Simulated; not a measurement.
# Preparing ThBr4 (I4_1/amd) as a host crystal, part 5 of 5

Before any defect goes in: ThBr4 (I4_1/amd) at rest, and how it screens a charge.

Plane-wave PAW DFT, PBEsol; relaxation of the host's cell and atoms; PAW set soft_1 (the session's first sound run).

So far. Step 3 (Dielectric tensors of the host): The principal values of the electronic dielectric tensor are 4.38, 4.85 and 4.85. The principal values of the static dielectric tensor are 7.43, 12.45 and 12.45.

## 7. Defect free supercell at the zone centre

Level of this step: plane-wave PAW DFT, PBEsol; single point of the defect-free host, a test of the k-point sampling; PAW set soft_1.

The supercell is run at the zone centre, to see how far that sampling misses the dense mesh.

System of this step: ThBr4 (I4_1/amd). The cell holds 80 atoms: 16 Th and 64 Br. Cell: a = 14.884 Å, b = 14.884 Å, c = 14.884 Å, α = 106.6°, β = 106.6°, γ = 115.4°.

pristine.sampling_gamma/input.yaml reads:

```yaml
crystal:
  lattice:
    - [-8.8966613127, 8.8966613127, 7.9516301766]
    - [8.8966613127, -8.8966613127, 7.9516301766]
    - [8.8966613127, 8.8966613127, -7.9516301766]
  atoms:
    - { symbol: Th, position: [0.375, 0.125, 0.25] }
    - { symbol: Th, position: [0.0, 0.0, 0.0] }
    - { symbol: Br, position: [0.1201461002, 0.4627019394, 0.1574441608] }
    - { symbol: Br, position: [0.3377019394, 0.4302577787, 0.0925558392] }
    - { symbol: Br, position: [0.0372980606, 0.1947422213, 0.1574441608] }
    - { symbol: Br, position: [0.2548538998, 0.1622980606, 0.0925558392] }
    - { symbol: Br, position: [0.0697422213, 0.1622980606, 0.4074441608] }
    - { symbol: Br, position: [0.0372980606, 0.3798538998, 0.3425558392] }
    - { symbol: Br, position: [0.3052577787, 0.4627019394, 0.3425558392] }
    - { symbol: Br, position: [0.3377019394, 0.2451461002, 0.4074441608] }
    - { symbol: Th, position: [0.375, 0.125, 0.75] }
    - { symbol: Th, position: [0.0, 0.0, 0.5] }
    - { symbol: Br, position: [0.1201461002, 0.4627019394, 0.6574441608] }
    - { symbol: Br, position: [0.3377019394, 0.4302577787, 0.5925558392] }
    - { symbol: Br, position: [0.0372980606, 0.1947422213, 0.6574441608] }
    - { symbol: Br, position: [0.2548538998, 0.1622980606, 0.5925558392] }
    - { symbol: Br, position: [0.0697422213, 0.1622980606, 0.9074441608] }
    - { symbol: Br, position: [0.0372980606, 0.3798538998, 0.8425558392] }
    - { symbol: Br, position: [0.3052577787, 0.4627019394, 0.8425558392] }
    - { symbol: Br, position: [0.3377019394, 0.2451461002, 0.9074441608] }
    - { symbol: Th, position: [0.375, 0.625, 0.25] }
    - { symbol: Th, position: [0.0, 0.5, 0.0] }
    - { symbol: Br, position: [0.1201461002, 0.9627019394, 0.1574441608] }
    - { symbol: Br, position: [0.3377019394, 0.9302577787, 0.0925558392] }
    - { symbol: Br, position: [0.0372980606, 0.6947422213, 0.1574441608] }
    - { symbol: Br, position: [0.2548538998, 0.6622980606, 0.0925558392] }
    - { symbol: Br, position: [0.0697422213, 0.6622980606, 0.4074441608] }
    - { symbol: Br, position: [0.0372980606, 0.8798538998, 0.3425558392] }
    - { symbol: Br, position: [0.3052577787, 0.9627019394, 0.3425558392] }
    - { symbol: Br, position: [0.3377019394, 0.7451461001, 0.4074441608] }
    - { symbol: Th, position: [0.375, 0.625, 0.75] }
    - { symbol: Th, position: [0.0, 0.5, 0.5] }
    - { symbol: Br, position: [0.1201461002, 0.9627019394, 0.6574441608] }
    - { symbol: Br, position: [0.3377019394, 0.9302577787, 0.5925558392] }
    - { symbol: Br, position: [0.0372980606, 0.6947422213, 0.6574441608] }
    - { symbol: Br, position: [0.2548538998, 0.6622980606, 0.5925558392] }
    - { symbol: Br, position: [0.0697422213, 0.6622980606, 0.9074441608] }
    - { symbol: Br, position: [0.0372980606, 0.8798538998, 0.8425558392] }
    - { symbol: Br, position: [0.3052577787, 0.9627019394, 0.8425558392] }
    - { symbol: Br, position: [0.3377019394, 0.7451461001, 0.9074441608] }
    - { symbol: Th, position: [0.875, 0.125, 0.25] }
    - { symbol: Th, position: [0.5, 0.0, 0.0] }
    - { symbol: Br, position: [0.6201461002, 0.4627019394, 0.1574441608] }
    - { symbol: Br, position: [0.8377019394, 0.4302577787, 0.0925558392] }
    - { symbol: Br, position: [0.5372980606, 0.1947422213, 0.1574441608] }
    - { symbol: Br, position: [0.7548538999, 0.1622980606, 0.0925558392] }
    - { symbol: Br, position: [0.5697422213, 0.1622980606, 0.4074441608] }
    - { symbol: Br, position: [0.5372980606, 0.3798538998, 0.3425558392] }
    - { symbol: Br, position: [0.8052577787, 0.4627019394, 0.3425558392] }
    - { symbol: Br, position: [0.8377019394, 0.2451461002, 0.4074441608] }
    - { symbol: Th, position: [0.875, 0.125, 0.75] }
    - { symbol: Th, position: [0.5, 0.0, 0.5] }
    - { symbol: Br, position: [0.6201461002, 0.4627019394, 0.6574441608] }
    - { symbol: Br, position: [0.8377019394, 0.4302577787, 0.5925558392] }
    - { symbol: Br, position: [0.5372980606, 0.1947422213, 0.6574441608] }
    - { symbol: Br, position: [0.7548538999, 0.1622980606, 0.5925558392] }
    - { symbol: Br, position: [0.5697422213, 0.1622980606, 0.9074441608] }
    - { symbol: Br, position: [0.5372980606, 0.3798538998, 0.8425558392] }
    - { symbol: Br, position: [0.8052577787, 0.4627019394, 0.8425558392] }
    - { symbol: Br, position: [0.8377019394, 0.2451461002, 0.9074441608] }
    - { symbol: Th, position: [0.875, 0.625, 0.25] }
    - { symbol: Th, position: [0.5, 0.5, 0.0] }
    - { symbol: Br, position: [0.6201461002, 0.9627019394, 0.1574441608] }
    - { symbol: Br, position: [0.8377019394, 0.9302577787, 0.0925558392] }
    - { symbol: Br, position: [0.5372980606, 0.6947422213, 0.1574441608] }
    - { symbol: Br, position: [0.7548538999, 0.6622980606, 0.0925558392] }
    - { symbol: Br, position: [0.5697422213, 0.6622980606, 0.4074441608] }
    - { symbol: Br, position: [0.5372980606, 0.8798538998, 0.3425558392] }
    - { symbol: Br, position: [0.8052577787, 0.9627019394, 0.3425558392] }
    - { symbol: Br, position: [0.8377019394, 0.7451461001, 0.4074441608] }
    - { symbol: Th, position: [0.875, 0.625, 0.75] }
    - { symbol: Th, position: [0.5, 0.5, 0.5] }
    - { symbol: Br, position: [0.6201461002, 0.9627019394, 0.6574441608] }
    - { symbol: Br, position: [0.8377019394, 0.9302577787, 0.5925558392] }
    - { symbol: Br, position: [0.5372980606, 0.6947422213, 0.6574441608] }
    - { symbol: Br, position: [0.7548538999, 0.6622980606, 0.5925558392] }
    - { symbol: Br, position: [0.5697422213, 0.6622980606, 0.9074441608] }
    - { symbol: Br, position: [0.5372980606, 0.8798538998, 0.8425558392] }
    - { symbol: Br, position: [0.8052577787, 0.9627019394, 0.8425558392] }
    - { symbol: Br, position: [0.8377019394, 0.7451461001, 0.9074441608] }
basis:
  ecutwfc: 420
  xc_grid: 2
hamiltonian:
  xc: pbesol
  pseudopotentials: { kind: paw, paw: { folder: soft_1 }, xc_functional: pbe }
kpoints:
  mp_grid: { grid: [1, 1, 1] }
scf:
  occupations: { method: fermi_dirac, width: 0.01 }
  max_iter: 100
  lower_state_search: "off"
checkpoint:
  write: "../pristine.sampling_gamma.run"
  compress: false
  write_wavefunctions: false
  write_every: 100000
```

Command:

```sh
> dft run input.yaml --threads 4 --pin off --max-ram 17899MiB --backend cpu --events-out ev --progress --plain --runs-dir out
```

Numbers of over 12 decimals in the logs are rounded to 6 here.

Output:

```text
[...]
Crystal: 80 atoms, lattice volume = 2517.505 Å³
Basis set: ecut = 420 eV, 49135 PW (Γ), exchange–correlation on 200×200×200 points (8 copies of the dense FFT grid, shifted against one another)
Bands: 400, of which v1, the nominal top of the filled ones, is band 320 counted from 1 (319 counted from 0)
Symmetry: 128 space group operations
[...]
k-points: 1
[...]
SCF iter   1: F=—  HF=-384317.613249 eV  |F-HF|=—  |Δ(HF+E_count)|=         —  Δρ=8.40e-2  dr2=6.30e2  ethr=3.10e-3  ⟨swp⟩=5.0  Hψ=1390  notcnv=0
[...]
SCF iter  10: F=-384259.047230 eV  HF=-384259.047230 eV  |F-HF|=2.10e-8  |Δ(HF+E_count)|=   1.85e-7  Δρ=1.06e-6  dr2=4.70e-8  ethr=1.56e-11  ⟨swp⟩=2.0  Hψ=1371  notcnv=0
SCF 1 converged in 10 iterations: F = -384259.047230 eV  dr2 = 4.70e-8
[...]
SCF converged after 10 iterations
Free energy (F): -384259.047230 eV
[...]
Internal energy: -384259.047230 eV  (E = F + TS)
E sigma→0 (E₀):  -384259.047230 eV
Fermi energy:    6.095211 eV
[...]
```

It took 29 s on 4 threads of Arm Neoverse V2, shared host; peak memory 2.9 GiB.

## 8. Results

```
primitive cell vectors, lengths                                      : 7.442, 7.442, 7.442 Å
electronic dielectric constant                                       : principal values (4.38, 4.85, 4.85)
static dielectric constant                                           : principal values (7.43, 12.45, 12.45)
gap on the k-mesh of the response run (PBEsol)                       : 2.91 eV
supercell relaxed in its symmetry less the displaced and relaxed one : 0.001 eV
energy an atom at the zone centre alone less that on the dense mesh  : 0.004 eV
```

Step 5: The energy fell by 0.692 eV from the randomly displaced start; against the sites as typed, Br65 ends farthest off, by 0.02 Å, once the mean shift is taken out. The displaced cell ends within 0.01 eV of the symmetric one relaxed in its symmetry, so no lower structure shows in this supercell. The k-mesh can miss the band edges, so this gap is an upper bound at this level. All at zero temperature.

[Logs are printed without paths, hosts, clocks, repeated set-up lines and the standing remarks that a program may print on its own settings, such as how far it seeks lower states.]

[Hosts, paths, dates, database ids (printed as entryN), source tags and the programs' standing remarks are cut or masked in the printed files.]

[Runs of the host that timed out are not shown.]

[For some hosts the program warned that the k-mesh of the response run may be too coarse for force constants and the static dielectric constant; such warnings are not always shown.]
